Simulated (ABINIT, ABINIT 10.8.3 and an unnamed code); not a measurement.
**NaAsF6 (R-3): one GW calculation in two programs**

Wanted: a cross-check of GW on NaAsF6 (R-3) between programs and kinds of potentials.

Main program and level: ABINIT 10.8.3 and the unnamed code; PBEsol and many-body steps on it, plane waves.

### Step 1. The starting structure

Symmetry: R-3, No. 148, trigonal system. Conventional cell: a = 5.097 Å, b = 5.097 Å, c = 14.122 Å, α = 90.00°, β = 90.00°, γ = 120.00°. Na has 6 F at 2.28 Å nearest. Nearest to As lie 6 F at 1.74 Å. F has 1 As at 1.74 Å and 1 Na at 2.28 Å nearest. Farther neighbours and most contacts between anions are not listed.

Structure file:

```cif
data_structure
_symmetry_space_group_name_H-M 'R-3:H'
_symmetry_Int_Tables_number 148
_cell_length_a 5.0966
_cell_length_b 5.0966
_cell_length_c 14.1219
_cell_angle_alpha 90.000
_cell_angle_beta 90.000
_cell_angle_gamma 120.000
_cell_volume 317.68
loop_
_atom_site_label
_atom_site_type_symbol
_atom_site_symmetry_multiplicity
_atom_site_Wyckoff_symbol
_atom_site_fract_x
_atom_site_fract_y
_atom_site_fract_z
_atom_site_occupancy
Na1 Na 3 b 0.33333 0.66667 0.16667 1
As1 As 3 a 0.00000 0.00000 0.00000 1
F1 F 18 f 0.94806 0.61006 0.26193 1
```

The cell and positions are those that the Materials Project relaxed with its own functionals (PBE, PBE+U or r2SCAN), kept fixed.

### Step 2. Empty states on the mesh, 2×2×2 mesh, 229 bands

This step: ABINIT 10.8.3; DFT, PBEsol, plane waves, norm-conserving pseudopotentials.

The sums over transitions need many empty states on a uniform mesh; this step solves for them.

File run.abi:

```
acell 3*1.0 Angstrom
rprim 
  2.548317025914 1.471271520892 4.707294566700
  -2.548317025914 1.471271520892 4.707294566700
  0.000000000000 -2.942543041784 4.707294566700
ntypat 3
znucl 11 33 9
natom 8
typat 1 2 3 3 3 3 3 3
xred 
  0.500000000000 0.500000000000 0.500000000000
  -0.000000000000 0.000000000000 0.000000000000
  0.348130510000 0.076071740000 0.790012280000
  0.790012280000 0.348130510000 0.076071740000
  0.076071740000 0.790012280000 0.348130510000
  0.651869490000 0.923928260000 0.209987720000
  0.209987720000 0.651869490000 0.923928260000
  0.923928260000 0.209987720000 0.651869490000
pp_dirpath "pseudos"
pseudos "Na.upf, As.upf, F.upf"
ecut 44
ngkpt 2 2 2
nshiftk 1
shiftk 0 0 0
kptopt 1
chksymbreak 0
iscf -2
irdden 1
istwfk *1
nband 229
nbdbuf 20
tolwfr 1e-09
nstep 60
prtvol 0
indata_prefix "in"
outdata_prefix "out"
tmpdata_prefix "tmp"
```

Launch:

```bash
$ OMP_NUM_THREADS=1 mpirun -n 4 abinit run.abi > log
```

Numbers of over 12 decimals in the logs are rounded to 6 here.

The log of the run:

```text
.Version 10.8.3 of ABINIT. v10.8.2 released Aug 2026.

 Symmetries : space group R-3 (#148); Bravais hR (rhombohedral)
[... echo of the input left out ...]
== DATASET  1 ==================================================================
-   mpi_nproc: 4, omp_nthreads: 1 (-1 if OMP is not activated)

--- !DatasetInfo
iteration_state: {dtset: 1, }
dimensions: {natom: 8, nkpt: 4, mband: 229, nsppol: 1, nspinor: 1, nspden: 1, mpw: 9990, }
cutoff_energies: {ecut:  44.0, pawecutdg:  -1.0, }
[...]
2.86009    2.89151    2.89151    2.91401    2.92712    2.92712    2.94215    2.96663
   2.96663    2.97406    2.98631    3.00365    3.00365    3.01967    3.03106    3.03106
   3.10097    3.10107    3.11547    3.11579    3.13185
 prteigrs : prtvol=0 or 1, do not print more k-points.

== END DATASET(S) ==============================================================
================================================================================

 -outvars: echo values of variables after computation  --------
            nband         229
             nkpt           4
          spgroup         148
 [... the other variables as echoed above ...]

 Calculation completed.
```

The job ended after 95 s (4 MPI ranks of Arm Neoverse V1, shared host; peak memory 0.52 GiB; 6.3 min of CPU time).

Numbers from this step:

```yaml
gap: 5.618 eV
k_of_the_valence_top: 0.5, 0.5, 0
k_of_the_conduction_bottom: 0, 0, 0
least_direct_gap: 5.695 eV
k_points_computed: 4
lowest_point_of_the_top_converged_band_above_the_valence_top: 79.4621 eV
```

On this mesh the gap is 5.618 eV.

The density comes from a self-consistent run that is not shown.

### Step 3. Screening, 2×2×2 mesh, 107 bands, screening to 114.3 eV

The RPA dielectric matrix is built and inverted for each q.

This step: RPA screening on PBEsol, plane waves, norm-conserving pseudopotentials.

Changes to run.abi since step 2:

```diff
@@ -26,10 +26,11 @@
 chksymbreak 0
-iscf -2
-irdden 1
 istwfk *1
-nband 229
-nbdbuf 20
-tolwfr 1e-09
-nstep 60
-prtvol 0
+occopt 1
+irdwfk 1
+optdriver 3
+nband 107
+ecuteps 4.2
+inclvkb 2
+awtr 1
+symchi 1
 indata_prefix "in"
```

The log of the run:

```text
.Version 10.8.3 of ABINIT. v10.8.2 released Aug 2026.

 Symmetries : space group R-3 (#148); Bravais hR (rhombohedral)
[... echo of the input left out ...]
== DATASET  1 ==================================================================
-   mpi_nproc: 4, omp_nthreads: 1 (-1 if OMP is not activated)

--- !DatasetInfo
iteration_state: {dtset: 1, }
dimensions: {natom: 8, nkpt: 4, mband: 107, nsppol: 1, nspinor: 1, nspden: 1, mpw: 9990, }
cutoff_energies: {ecut:  44.0, pawecutdg:  -1.0, }
electrons: {nelect:   7.40000000E+01, charge:   0.00000000E+00, occopt:   1.00000000E+00, tsmear:   1.00000000E-02, }

 SCREENING: Calculation of the susceptibility and dielectric matrices

 Based on a program developped by R.W. Godby, V. Olevano, G. Onida, and L. Reining.
 Incorporated in ABINIT by V. Olevano, G.-M. Rignanese, and M. Torrent.
.Using double precision arithmetic ; gwpc =  8

[... cell and pseudopotentials left out ...]
--------------------------------------------------------------------------------

 ==== K-mesh for the wavefunctions ====
 Number of points in the irreducible wedge :     4
[... list of points left out ...]
 Together with  6 symmetry operations and time-reversal symmetry
 yields     8 points in the full Brillouin Zone.

 ==== Q-mesh for the screening function ====
 Number of points in the irreducible wedge :     4
[... list of points left out ...]
 Together with  6 symmetry operations and time-reversal symmetry
 yields     8 points in the full Brillouin Zone.

 setmesh: FFT mesh size selected  =    45x   45x   45
          total number of points  =        91125

 vcoul_init : cutoff-mode = AUXILIARY_FUNCTION
 q-points for optical limit:   1
     1)      0.000010    0.000020    0.000030

- screening: taking advantage of time-reversal symmetry
- Maximum band index for partially occupied states nbvw = 37
- Remaining bands to be divided among processors   nbcw = 70
- Number of bands treated by each node ~17

 Number of electrons calculated from density =   74.0000; Expected =   74.0000
 average of density, n =  0.103554
 r_s =    1.3210
 omega_plasma =   31.0412 [eV]

 calculating chi0 at frequencies [eV] :
  1    0.000000E+00    0.000000E+00
  2    0.000000E+00    3.104121E+01

--------------------------------------------------------------------------------
  q-point number  1        q = ( 0.000000, 0.000000, 0.000000) [r.l.u.]
--------------------------------------------------------------------------------
[... chi0 elements left out ...]
 For q-point:  0.000010 0.000020 0.000030
  dielectric constant =   1.8585
  dielectric constant without local fields =   2.0644

  Average fulfillment of the sum rule on Im[epsilon] for q-point    1 :     27.33  [%]
[... wings left out ...]
  q-point number  2        q = ( 0.500000, 0.000000, 0.000000) [r.l.u.]
--------------------------------------------------------------------------------
[... chi0 elements left out ...]
  Average fulfillment of the sum rule on Im[epsilon] for q-point    2 :     31.74  [%]

 [... 2 further q-points ...]
```

The job ended after 46 s (4 MPI ranks; peak memory 2 GiB).

This step gave:

```yaml
eps_infinity_with_local_fields_on_this_mesh_along_the_program_s_q_direction: 1.859
the_same_without_local_fields: 2.064
plasma_frequency: 31.04 eV
plane_waves_in_the_screening_matrix: 297
```

Local fields lower ε∞ by 10 %. On a Γ-centred mesh this coarse the value itself is usually too large, while a short band sum pulls it down.

### Step 4. ABINIT, norm-conserving, Godby-Needs plasmon pole

The self-energy is evaluated for the states that the input lists, and the levels follow from it, in one-shot runs by the linearised quasiparticle equation.

This step: G0W0 on PBEsol, plane waves, norm-conserving pseudopotentials.

Changes to run.abi since step 3:

```diff
@@ -29,8 +29,17 @@
 irdwfk 1
-optdriver 3
+optdriver 4
 nband 107
+gwcalctyp 0
+ecutsigx 44
+symsigma 1
+nkptgw 2
+kptgw 
+  0.5000000000 0.5000000000 0.0000000000
+  0.0000000000 0.0000000000 0.0000000000
+bdgw 
+  36 39
+  36 39
 ecuteps 4.2
-inclvkb 2
-awtr 1
-symchi 1
+irdscr 1
+ppmodel 1
 indata_prefix "in"
```

The log of the run:

```text
.Version 10.8.3 of ABINIT. v10.8.2 released Aug 2026.

 Symmetries : space group R-3 (#148); Bravais hR (rhombohedral)
[... echo of the input left out ...]
== DATASET  1 ==================================================================
-   mpi_nproc: 4, omp_nthreads: 1 (-1 if OMP is not activated)

--- !DatasetInfo
iteration_state: {dtset: 1, }
dimensions: {natom: 8, nkpt: 4, mband: 107, nsppol: 1, nspinor: 1, nspden: 1, mpw: 9990, }
cutoff_energies: {ecut:  44.0, pawecutdg:  -1.0, }
electrons: {nelect:   7.40000000E+01, charge:   0.00000000E+00, occopt:   1.00000000E+00, tsmear:   1.00000000E-02, }

 SIGMA: Calculation of the GW corrections

 Based on a program developped by R.W. Godby, V. Olevano, G. Onida, and L. Reining.
 Incorporated in ABINIT by V. Olevano, G.-M. Rignanese, and M. Torrent.
.Using double precision arithmetic ; gwpc =  8

[... cell and pseudopotentials left out ...]
--------------------------------------------------------------------------------

 ==== K-mesh for the wavefunctions ====
 Number of points in the irreducible wedge :     4
[... list of points left out ...]
 Together with  6 symmetry operations and time-reversal symmetry
 yields     8 points in the full Brillouin Zone.

 ==== Q-mesh for screening function ====
 Number of points in the irreducible wedge :     4
[... list of points left out ...]
 Together with  6 symmetry operations and time-reversal symmetry
 yields     8 points in the full Brillouin Zone.

 vcoul_init : cutoff-mode = AUXILIARY_FUNCTION
 q-points for optical limit:   1
     1)      0.000010    0.000020    0.000030
 setmesh: FFT mesh size selected  =    64x   64x   64
          total number of points  =       262144

 Number of electrons calculated from density =   74.0000; Expected =   74.0000
 average of density, n =  0.103554
 r_s =    1.3210
 omega_plasma =   31.0412 [eV]

 === KS Band Gaps ===
  >>>> For spin  1
   Minimum direct gap =   5.6949 [eV], located at k-point      :   0.0000  0.0000  0.0000
   Fundamental gap    =   5.6173 [eV], Top of valence bands at :   0.5000  0.5000  0.0000
                                       Bottom of conduction at :   0.0000  0.0000  0.0000
 SIGMA fundamental parameters:
 PLASMON POLE MODEL  1
 number of plane-waves for SigmaX                 9975
 number of plane-waves for SigmaC and W            297
 number of plane-waves for wavefunctions          9975
 number of bands                                   107
 number of independent spin polarizations            1
 number of spinorial components                      1
 number of k-points in IBZ                           4
 number of q-points in IBZ                           4
 number of symmetry operations                       6
 number of k-points in BZ                            8
 number of q-points in BZ                            8
 number of frequencies for dSigma/dE                 9
 frequency step for dSigma/dE [eV]                0.25
 number of omega for Sigma on real axis              0
 max omega for Sigma on real axis  [eV]           0.00
 zcut for avoiding poles [eV]                     0.10

 EPSILON^-1 parameters (SCR file):
 dimension of the eps^-1 matrix on file            297
 dimension of the eps^-1 matrix used               297
 number of plane-waves for wavefunctions          9975
 number of bands                                   107
 number of q-points in IBZ                           4
 number of frequencies                               2
 number of real frequencies                          1
 number of imag frequencies                          1

 matrix elements of self-energy operator (all in [eV])

 Perturbative Calculation

--- !SelfEnergy_ee
iteration_state: {dtset: 1, }
kpoint     : [   0.500,    0.500,    0.000, ]
spin       : 1
KS_gap     :    6.517
QP_gap     :   12.172
Delta_QP_KS:    5.655
data: !SigmaeeData |
     Band     E0 <VxcDFT>   SigX SigC(E0)      Z dSigC/dE  Sig(E)    E-E0       E
       36  -2.343 -22.815 -30.381   5.094   0.828  -0.207 -24.863  -2.047  -4.390
       37  -2.248 -22.989 -30.547   5.113   0.828  -0.207 -25.014  -2.025  -4.273
       38   4.269 -22.054 -16.478  -1.380   0.865  -0.156 -18.424   3.630   7.899
       39   8.846 -13.502  -8.308  -2.203   0.891  -0.122 -10.837   2.665  11.511

--- !SelfEnergy_ee
iteration_state: {dtset: 1, }
kpoint     : [   0.000,    0.000,    0.000, ]
spin       : 1
KS_gap     :    5.695
QP_gap     :   10.745
Delta_QP_KS:    5.050
data: !SigmaeeData |
     Band     E0 <VxcDFT>   SigX SigC(E0)      Z dSigC/dE  Sig(E)    E-E0       E
       36  -2.326 -22.885 -30.466   5.114   0.828  -0.208 -24.928  -2.043  -4.369
       37  -2.326 -22.885 -30.466   5.114   0.828  -0.208 -24.928  -2.043  -4.369
       38   3.369 -18.476 -13.487  -1.569   0.879  -0.137 -15.470   3.006   6.375
       39   8.269 -12.569  -7.560  -2.197   0.898  -0.113 -10.043   2.526  10.795

== END DATASET(S) ==============================================================
================================================================================

 -outvars: echo values of variables after computation  --------
           etotal      0.0000000000E+00
            nband         107
             nkpt           4
          spgroup         148
 [... the other variables as echoed above ...]

 Calculation completed.
```

Wall time 12 s (4 MPI ranks); peak memory 1.1 GiB.

Numbers from this step:

| Item | Value |
| --- | --- |
| G0W0 gap on the points computed | 10.65 eV |
| starting gap on the mesh | 5.618 eV |
| k of the valence top | 0.5, 0.5, 0 |
| k of the conduction bottom | 0, 0, 0 |
| Z at the valence top | 0.828 |
| Z at the conduction bottom | 0.879 |
| least direct G0W0 gap on the computed points | 10.74 eV |

The gap on the mesh goes from 5.62 eV to 10.65 eV, a correction of +5.03 eV.

### Step 5. Screening, 2×2×2 mesh, 107 bands, screening to 114.3 eV

This step: RPA screening on PBEsol, plane waves, norm-conserving pseudopotentials.

Changes to run.abi since step 4:

```diff
@@ -29,17 +29,14 @@
 irdwfk 1
-optdriver 4
+optdriver 3
 nband 107
-gwcalctyp 0
-ecutsigx 44
-symsigma 1
-nkptgw 2
-kptgw 
-  0.5000000000 0.5000000000 0.0000000000
-  0.0000000000 0.0000000000 0.0000000000
-bdgw 
-  36 39
-  36 39
 ecuteps 4.2
-irdscr 1
-ppmodel 1
+inclvkb 2
+awtr 1
+symchi 1
+gwcalctyp 2
+nfreqre 16
+freqremax 40 eV
+nfreqim 8
+spmeth 1
+nomegasf 120
 indata_prefix "in"
```

The log of the run:

```text
.Version 10.8.3 of ABINIT. v10.8.2 released Aug 2026.

 Symmetries : space group R-3 (#148); Bravais hR (rhombohedral)
[... echo of the input left out ...]
== DATASET  1 ==================================================================
-   mpi_nproc: 4, omp_nthreads: 1 (-1 if OMP is not activated)

--- !DatasetInfo
iteration_state: {dtset: 1, }
dimensions: {natom: 8, nkpt: 4, mband: 107, nsppol: 1, nspinor: 1, nspden: 1, mpw: 9990, }
cutoff_energies: {ecut:  44.0, pawecutdg:  -1.0, }
electrons: {nelect:   7.40000000E+01, charge:   0.00000000E+00, occopt:   1.00000000E+00, tsmear:   1.00000000E-02, }

 SCREENING: Calculation of the susceptibility and dielectric matrices

 Based on a program developped by R.W. Godby, V. Olevano, G. Onida, and L. Reining.
 Incorporated in ABINIT by V. Olevano, G.-M. Rignanese, and M. Torrent.
.Using double precision arithmetic ; gwpc =  8

[... cell and pseudopotentials left out ...]
--------------------------------------------------------------------------------

 ==== K-mesh for the wavefunctions ====
 Number of points in the irreducible wedge :     4
[... list of points left out ...]
 Together with  6 symmetry operations and time-reversal symmetry
 yields     8 points in the full Brillouin Zone.

 ==== Q-mesh for the screening function ====
 Number of points in the irreducible wedge :     4
[... list of points left out ...]
 Together with  6 symmetry operations and time-reversal symmetry
 yields     8 points in the full Brillouin Zone.

 setmesh: FFT mesh size selected  =    45x   45x   45
          total number of points  =        91125

 vcoul_init : cutoff-mode = AUXILIARY_FUNCTION
 q-points for optical limit:   1
     1)      0.000010    0.000020    0.000030

- screening: taking advantage of time-reversal symmetry
- Maximum band index for partially occupied states nbvw = 37
- Remaining bands to be divided among processors   nbcw = 70
- Number of bands treated by each node ~17

 Number of electrons calculated from density =   74.0000; Expected =   74.0000
 average of density, n =  0.103554
 r_s =    1.3210
 omega_plasma =   31.0412 [eV]

 calculating chi0 at frequencies [eV] :
  1    0.000000E+00    0.000000E+00
  2    2.666667E+00    0.000000E+00
  3    5.333333E+00    0.000000E+00
[...]
23    0.000000E+00    7.905657E+01
 24    0.000000E+00    1.113125E+02

--------------------------------------------------------------------------------
  q-point number  1        q = ( 0.000000, 0.000000, 0.000000) [r.l.u.]
--------------------------------------------------------------------------------
[... chi0 elements left out ...]
  [... further frequencies ...]

 No. of calculated frequencies >  15, stop printing
 For q-point:  0.000010 0.000020 0.000030
  dielectric constant =   1.8649
  dielectric constant without local fields =   2.0740

  Average fulfillment of the sum rule on Im[epsilon] for q-point    1 :     27.34  [%]
[... wings left out ...]
  q-point number  2        q = ( 0.500000, 0.000000, 0.000000) [r.l.u.]
--------------------------------------------------------------------------------
[... chi0 elements left out ...]
  [... further frequencies ...]

 No. of calculated frequencies >  15, stop printing
  Average fulfillment of the sum rule on Im[epsilon] for q-point    2 :     31.75  [%]

 [... 2 further q-points ...]
```

It took 53 s on 4 MPI ranks; peak memory 2.7 GiB.

Numbers from this step:

```yaml
eps_infinity_with_local_fields_on_this_mesh_along_the_program_s_q_direction: 1.865
the_same_without_local_fields: 2.074
plasma_frequency: 31.04 eV
plane_waves_in_the_screening_matrix: 297
```

(Part 1 of 3 ends here.)

[Paths, hosts, dates, memory and timing lines, banners, echoed tables and standing remarks are left out of the program output.]

[Logs are printed without paths, hosts, clocks, repeated set-up lines and the standing remarks that a program may print on its own settings, such as how far it seeks lower states.]

[Runs of the session that timed out or met a known fault of the program may be left out.]

[Hosts, paths, dates, database ids (printed as entryN), source tags and the programs' standing remarks are cut or masked in the printed files.]

[G0W0 gaps are taken among the corrected bands and points alone; a level outside them can change the order at an edge.]

[Where the unnamed code stands beside ABINIT at settings called matched, ABINIT's density can come from a denser mesh and the files from another edition; pairs whose starting gaps differed by over 0.03 eV were left out, so agreement reads better than it is.]
